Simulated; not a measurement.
# Longitudinal modes and the static dielectric constant of RbLuO₂ along the c axis

RbLuO₂ in its rhombohedral R-3m form is a layered oxide in which sheets of Rb and Lu alternate between oxygen layers along c. Two infrared-active modes are polarised along that axis. Together with the electronic dielectric constant, their frequencies and strengths fix the static dielectric constant, which sets the capacitance of a c-cut plate of given size, and the edges of the bands in which the crystal reflects infrared light. It is tempting to treat each mode by itself; the question is what this costs when both modes feel the same electric field.

## From the equation of motion to ε(ω)

Let Qⱼ be the mass-weighted amplitude of polar mode j, ωⱼ its transverse frequency and pⱼ = Σ Z\*e/√M its mode charge. In a macroscopic field E along c, in the harmonic approximation and without damping,

Q̈ⱼ = −ωⱼ²Qⱼ + pⱼE.

For a field oscillating at frequency ω this gives

Qⱼ = pⱼE/(ωⱼ² − ω²).

Each mode adds pⱼQⱼ/Ω to the polarisation, where Ω is the cell volume. The electrons add ε₀(ε∞ − 1)E, with ε∞ taken as constant because phonon energies are far below the electronic gap. Hence

D = ε₀ε∞E + Σ pⱼQⱼ/Ω = ε₀ε(ω)E,

ε(ω) = ε∞ + Σ Ωⱼ²/(ωⱼ² − ω²), Ωⱼ² = pⱼ²/(ε₀Ω) = Sⱼe²/(ε₀Ωu).

Here Sⱼ is the number that gives pⱼ² in units of e²/u. Ω with an index is a frequency; Ω without one is the volume. The static constant is

ε(0) = ε∞ + Ω₁²/ω₁² + Ω₂²/ω₂².

## Longitudinal modes

A longitudinal wave along c has E ≠ 0 but, without free charge, D = 0. Its frequencies are therefore the zeros of ε(ω). With x = ω², multiplying ε = 0 by (ω₁² − x)(ω₂² − x)/ε∞ gives

x² − σx + Π = 0,

σ = ω₁² + ω₂² + (Ω₁² + Ω₂²)/ε∞,

Π = ω₁²ω₂² + (Ω₁²ω₂² + Ω₂²ω₁²)/ε∞ = ω₁²ω₂² ε(0)/ε∞.

The roots are

ω_L² = ½[σ ∓ √(σ² − 4Π)].

Since Π is the product of the roots, the generalised Lyddane–Sachs–Teller relation follows:

(ω_L1/ω₁)²(ω_L2/ω₂)² = ε(0)/ε∞.

Every term of ε(ω) rises with ω between poles. One zero therefore lies between ω₁ and ω₂, and the other above ω₂.

To see what the single-mode treatment drops, we solve D = 0 for E and insert it in the equation of motion:

ω²Qᵢ = ωᵢ²Qᵢ + Σⱼ (ΩᵢΩⱼ/ε∞)Qⱼ.

Keeping only j = i gives the mode alone,

ω_L² = ωᵢ² + Ωᵢ²/ε∞.

The neglected coupling is C = Ω₁Ω₂/ε∞.

## The numbers for RbLuO₂

| quantity | symbol | value | unit | origin |
| --- | --- | --- | --- | --- |
| volume of the primitive cell | Ω | 63.775 | Å³ | computed [1] |
| electronic dielectric constant along this axis | ε_∞ | 3.597 | – | computed [1] |
| transverse frequency of polar mode 1 | ω_1 | 146.2 | cm⁻¹ | computed [1] |
| oscillator strength of mode 1, the squared mode charge (Σ Z* e/√M)² | S_1 | 0.1051 | e²/u | computed [1] |
| transverse frequency of polar mode 2 | ω_2 | 332.2 | cm⁻¹ | computed [1] |
| oscillator strength of mode 2, the squared mode charge (Σ Z* e/√M)² | S_2 | 0.5172 | e²/u | computed [1] |

[1] Computed: unnamed code, DFT PBEsol, scalar-relativistic, plane waves, PAW.

Constants: e = 1.6022×10⁻¹⁹ C; u = 1.6605×10⁻²⁷ kg; e^2/4πε_0 = 14.4 eV Å; c = 2.9979×10⁸ m/s.

The runs behind the computed values (settings):

| task | program | k mesh | cutoff | occupations | volume an atom (Å³) | gap on the mesh (eV) |
| --- | --- | --- | --- | --- | --- | --- |
| phonons by linear response | unnamed code | 9×9×9 | 420 eV | fixed | 15.944 | 3.30 |

With e²/ε₀ = 4π × 14.4 eV Å, 1 eV = 1.6022×10⁻¹⁹ J, 1 Å² = 10⁻²⁰ m² and c in cm/s, the factor from Sⱼ/Ω to a squared wavenumber is

K = 4π × 14.4 × 1.6022×10⁻¹⁹ / [1.6605×10⁻²⁷ × 10⁻²⁰ × (2π × 2.9979×10¹⁰)²] = 4.9210×10⁷ cm⁻² Å³ u/e².

The squared ionic plasma frequencies, Ωⱼ² = KSⱼ/Ω, are

Ω₁² = 4.9210×10⁷ × 0.1051/63.775 = 81100 cm⁻²,

Ω₂² = 4.9210×10⁷ × 0.5172/63.775 = 3.991×10⁵ cm⁻².

The static constant is

ε(0) = 3.597 + 81100/146.2² + 3.991×10⁵/332.2² = 3.597 + 3.794 + 3.616 = 11.01.

Mode 1 has about a fifth of the strength of mode 2, yet contributes slightly more, because its frequency is low.

**Each mode alone.** For the stronger mode,

ω_L2(alone) = √(332.2² + 3.991×10⁵/3.597) = 470.4 cm⁻¹.

For the weaker one, round figures suffice:

ω_L1(alone) ≈ √(2.1×10⁴ + 2.3×10⁴) ≈ 210 cm⁻¹.

**Both modes together.** The sum and product of the squared roots are

σ = 146.2² + 332.2² + (81100 + 3.991×10⁵)/3.597 = 2.6523×10⁵ cm⁻²,

Π = 146.2² × 332.2² × 11.01/3.597 = 7.2201×10⁹ cm⁻⁴.

With √(σ² − 4Π) = 2.036×10⁵ cm⁻²,

ω_L1 = √[(2.6523×10⁵ − 2.036×10⁵)/2] = 175.5 cm⁻¹,

ω_L2 = √[(2.6523×10⁵ + 2.036×10⁵)/2] = 484.2 cm⁻¹.

The Lyddane–Sachs–Teller product returns the static constant:

3.597 × (175.5/146.2 × 484.2/332.2)² = 11.01.

| quantity | estimate | reference | unit | estimate less reference |
| --- | --- | --- | --- | --- |
| strongest mode taken alone, against the diagonalisation of the dynamical matrix with the macroscopic field (longitudinal mode next above it) | 470.4 | 484.1 (a) | cm⁻¹ | −14 (−2.8 %) |
| highest zero of ε(ω), against the diagonalisation of the dynamical matrix with the macroscopic field | 484.2 | 484.1 (a) | cm⁻¹ | +0.10 (+0.0 %) |
| static dielectric constant, against the relaxed-ion tensor of the same run | 11.01 | 11.01 (a) | – | 0 (+0.0 %) |

(a) Full calculation, as in [1].

## What the single-mode treatment costs

The reference is a diagonalisation of the dynamical matrix with the macroscopic field, from the same PBEsol calculation. The agreement of the upper zero and of ε(0) with it confirms units and bookkeeping, since the same physics and inputs stand on both sides. The physical result is the miss of the isolated mode: 14 cm⁻¹ too low, or 2.8 %.

The coupling accounts for this miss. If a and b are the lower and upper squared frequencies of the modes alone, the coupled equations give (x − a)(x − b) = C². The upper root therefore lies above b by

x − b = C²/(x − a) ≈ C²/(b − a).

In round figures C ≈ 5×10⁴ cm⁻² and b − a ≈ 1.8×10⁵ cm⁻², so the shift is about 1.4×10⁴ cm⁻². Divided by 2ω_L2, this is some 15 cm⁻¹, the size and sign of the miss.

The sum of the squared frequencies is σ with or without the coupling, so the lower root is pushed down by exactly as much as the upper one is pushed up. The same change in ω² is a larger change in ω at low frequency. Mode 1 alone is thus about 35 cm⁻¹ too high, an error of a fifth. The isolated-mode formula is serviceable here for the strong upper mode and poor for the weak lower one. In general it fails when C is not small against b − a, as can happen when a strong mode lies just below a weaker one.

The inputs carry their own error. Semilocal functionals tend to overestimate ε∞, which lowers the longitudinal frequencies. If ε∞ were 5 % too large, correcting it would raise the upper longitudinal frequency by about 6 cm⁻¹, roughly half the error of the single-mode formula for that mode.

## Use in a reflectivity measurement and in a capacitor

For light polarised along c and incident normally on a face containing that axis, ε is negative from 146.2 to 175.5 cm⁻¹ and from 332.2 to 484.2 cm⁻¹. These are the reststrahlen bands of high reflectivity, with edges that damping rounds in a real crystal. The upper band is 152.0 cm⁻¹ wide and can bear an error of 14 cm⁻¹ if the aim is only to identify it. The lower band is 29.3 cm⁻¹ wide; the single-mode error exceeds its whole width and would more than double it. A filter or a band assignment in this range needs the coupled roots.

For a c-cut capacitor working far below the phonon frequencies, ε(0) = 11.01 is the design value. The crystal has an inversion centre, so no piezoelectric strain adds to it. The main sensitivity is to ω₁: a frequency 5 % too low makes the contribution of mode 1 about 10 % too large, which raises ε(0) by about 0.4. A capacitance tolerance of 10 % can bear that error; one of 1 % calls for a measured constant.

Measured cost of this study's runs, whether or not they are used above (PBEsol, RbLuO2, 4 atoms, k-mesh 9×9×9, cutoff 420 eV), all on 2 threads of Intel Xeon at 2.60GHz (Ice Lake), shared host:

| run | runs | wall time |
| --- | --- | --- |
| cell relaxation | 2 | 18 to 32 s each |
| DFPT phonons | 1 | 5.4 min |

[Starting structures of one or more of these runs were taken from the Crystallography Open Database.]
